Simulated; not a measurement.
# Formation energy and levels of the vacancy V_Cl in ThCl4 (I4_1/amd), part 2 of 2

Charge states of V_Cl in ThCl4 (I4_1/amd), set against the band edges. Model: a cell of 40 host atoms with 1 Cl taken out.

Place-levels on PBEsol runs: charge-transition levels and formation energies with image-charge correction and potential alignment at the atomic sites.

So far. Step 3 (place-levels, PBEsol): Under PBEsol the gap is 3.72 eV, (+1/0) 3.61, (0/−1) 3.72 (with band filling) eV.

**4. The same at the relaxations' own k-points**

The relaxations' own energies give the levels at their sampling, for comparison.

The input, levels.relax_mesh.yaml:

```yaml
host:
  run: host.relax.run
  levels_from: { run: edges.relax.run }
states: [qm1.relax.run, q0_M1.relax.run, qp1.relax.run, qm1_M2.relax.run]
chemical_potentials:
  Cl:
    energy: -1060.711994
    dataset: "<sha256 of the dataset>"
```

Launch:

```bash
dft place-levels levels.relax_mesh.yaml -- --threads 4 --pin off --max-ram 7536MiB
```

Numbers of over 12 decimals in the logs are rounded to 6 here.

The log of the run:

```text
(+1/0) 3.599 eV above the valence edge, 0.121 eV under the conduction edge
[...]
formation energy of charge +1: +0.302 eV with the Fermi level at the valence edge
formation energy of charge 0: +3.901 eV with the Fermi level at the valence edge
formation energy of charge -1: +7.622 eV with the Fermi level at the valence edge
  edges by pbesol of host.levels_from (edges.relax.run), its mesh sampled to repeats of 35.26 Å (the valence edge +0.000 eV and the conduction edge -0.022 eV from those of the host's own run), gap 3.721 eV; the host is sampled to repeats of 11.29 Å
[... the lines on each state left out ...]
```

Run time: 0.14 s. Hardware: 4 threads of Arm Neoverse V1, shared host.

Levels between neighbouring charges, in eV above the valence top:

```csv
,gap (eV),(+1/0),(0/−1)
the zone centre alone,3.72,3.60,3.72
a 2×2×2 shifted mesh,3.72,3.61,3.72
```

Going from the zone centre alone to a 2×2×2 shifted mesh moves the levels that carry no band-filling term by up to 0.01 eV and formation energies against the elements by up to 0.01 eV; band-filling terms, which differ between samplings, are in these energies.

**5. place-levels, r2SCAN**

r2SCAN on the same structure is run to see how far the result rests on the functional, though not on the errors that semilocal functionals share; the sampling changes too, to the zone centre alone, so differences hold both changes.

The input, qm1.r2scan/input.yaml:

```yaml
crystal:
  checkpoint: "../qm1.relax.run"
  host: checkpoint
total_charge: -1
basis:
  ecutwfc: 500
  xc_grid: 2
hamiltonian:
  xc: r2scan
kpoints:
  mp_grid: { grid: [1, 1, 1] }
scf:
  occupations: { method: fermi_dirac, width: 0.01 }
  max_iter: 60
output:
  forces: true
  eigenvalues: true
  charged_corrections:
    epsilon: [4.06, 4.06, 3.65]
    static_epsilon: [11.69, 11.69, 6.61]
    defect_position: [0.620679, 0.30619, 0.69381]
  eigenstates: { localisation: true }
  populations: true
  band_densities: [{ bands: [v1, v1] }, { bands: [c1, c1] }]
  write_density: true
  write_potential: true
  volumetric_format: npy
  elf: true
checkpoint:
  write: "../qm1.r2scan.run"
  compress: false
  write_wavefunctions: false
  write_every: 100000
```

It took 25 s on 4 threads; peak memory 1.6 GiB.

The input, levels.r2scan.yaml:

```yaml
host:
  run: host.r2scan.run
  levels_from: { run: edges.r2scan.run }
states: [qm1.r2scan.run, q0_M1.r2scan.run, qp1.r2scan.run, qm1_M2.r2scan.run]
geometry_from:
  qm1.r2scan.run: qm1.relax.run
  q0_M1.r2scan.run: q0_M1.relax.run
  qp1.r2scan.run: qp1.relax.run
  qm1_M2.r2scan.run: qm1_M2.relax.run
  host.r2scan.run: host.relax.run
chemical_potentials:
  Cl:
    energy: -1083.517615
    dataset: "<sha256 of the dataset>"
```

Launch:

```bash
dft place-levels levels.r2scan.yaml -- --threads 4 --pin off --max-ram 7536MiB
```

The log of the run:

```text
(+1/0) 3.819 eV above the valence edge, 0.456 eV under the conduction edge
[...]
formation energy of charge +1: +0.289 eV with the Fermi level at the valence edge
formation energy of charge 0: +4.109 eV with the Fermi level at the valence edge
formation energy of charge -1: +8.384 eV with the Fermi level at the valence edge
  edges by r2scan of host.levels_from (edges.r2scan.run), its mesh sampled to repeats of 35.26 Å (the valence edge +0.000 eV and the conduction edge +0.003 eV from those of the host's own run), gap 4.276 eV; the host is sampled to repeats of 11.29 Å
[... the lines on each state left out ...]
```

Elapsed: 0.25 s, on 4 threads.

Under r2SCAN the gap is 4.28 eV, (+1/0) 3.82, (0/−1) 4.28 (with band filling) eV.

**6. Another choice**

In this try the input is made faulty on purpose, to show what that does.

A choice is tested by changing it alone.

levels.try0.yaml is levels.point.yaml with these lines changed:

```diff
-epsilon: [4.06, 4.06, 3.65]
-static_epsilon: [11.69, 11.69, 6.61]
+epsilon: 1.0001
+static_epsilon: 1.0001
```

Launch:

```bash
dft place-levels levels.try0.yaml -- --threads 4 --pin off --max-ram 7536MiB
```

The log of the run:

```text
(+1/0) 2.395 eV above the valence edge, 1.325 eV under the conduction edge
[...]
formation energy of charge +1: +1.520 eV with the Fermi level at the valence edge
formation energy of charge 0: +3.915 eV with the Fermi level at the valence edge
formation energy of charge -1: +7.636 eV with the Fermi level at the valence edge
vertical -1 to 0: no energy, since no alignment is typed
vertical +1 to 0: no energy, since no alignment is typed
vertical -1 to 0: no energy, since no alignment is typed
[...]
[... the lines on each state left out ...]
```

Elapsed: 0.43 s, on 4 threads of Arm Neoverse V1, shared host.

The change: no screening of the image charge.

Levels in eV above the valence top; the changed ones are not the defect's:

```csv
,gap (eV),(+1/0),(0/−1)
changed,3.72,2.40,3.72
as set up,3.72,3.61,3.72
```

The largest shift is 1.21 eV, band-filling terms included.

**7. Cost and result**

Levels between neighbouring charges, in eV above each run's own valence top:

```csv
,gap (eV),(+1/0),(0/−1),CPU time a state at this stage (restarts are quicker than cold starts)
"PBEsol, 2×2×2 shifted mesh",3.72,3.61,3.72,7.3 min
"r2SCAN on PBEsol structures, zone centre alone",4.28,3.82,4.28,3.5 min
```

**8. What came out**

```json
{
  "gap of the host": "3.72 eV (PBEsol)",
  "level (plus 1/0)": "3.61 eV above the valence top",
  "level (0/minus 1)": "3.72 eV above the valence top, at the conduction bottom (3.97 eV above the valence top without the band-filling term)",
  "lowest of the charges placed, just above the valence top (0.02 eV)": "+1",
  "lowest of the charges placed, just below the conduction bottom (0.02 eV)": "0",
  "lowest formation energy at mid-gap of the charges run, elemental references": "2.17 eV"
}
```

What this shows: Of the charges placed (−1, 0 and +1), the lowest changes at 3.61 eV (+1/0) above the valence top, in a gap of 3.72 eV. (+1/0) lies 0.11 eV from a band edge, less than the doubt on such levels. Charges above +1 were not placed, so these runs say nothing of levels that involve them. States placed: +1 at 0 μB; 0 at 1 μB; −1 at 2 μB and 0 μB. Other spin states or structures, where not listed, weren't placed. The program finds carriers beyond a band edge of the host and adds a band-filling term at charge −1 (-0.25 eV); steps to such a charge show no bound level, and a defect level inside a band would be read the same way. Going from the zone centre alone to a 2×2×2 shifted mesh moves the levels that carry no band-filling term by up to 0.01 eV and formation energies against the elements by up to 0.01 eV; band-filling terms, which differ between samplings, are in these energies. Limits: PBEsol makes the gap too small and tends to spread out bound carriers; where a gas molecule sets a chemical potential or the host's formation energy, its binding is uncorrected; spin–orbit coupling, which can matter with heavy atoms, is left out; force components of up to 0.13 eV/Å remain in a run at the final settings.

[Logs are printed without paths, hosts, clocks, repeated set-up lines and the standing remarks that a program may print on its own settings, such as how far it seeks lower states.]

[Hosts, paths, dates, database ids (printed as entryN), source tags and the programs' standing remarks are cut or masked in the printed files.]

[Where a table of states has a column of steps, it counts the stored structures, which are thinned; the runs took as many ionic steps or more.]

[A defect's name tells the site on which it was built; relaxed atoms can leave that site.]

[For some hosts the program warned that the k-mesh of the response run may be too coarse for force constants and the static dielectric constant; such warnings are not shown here.]
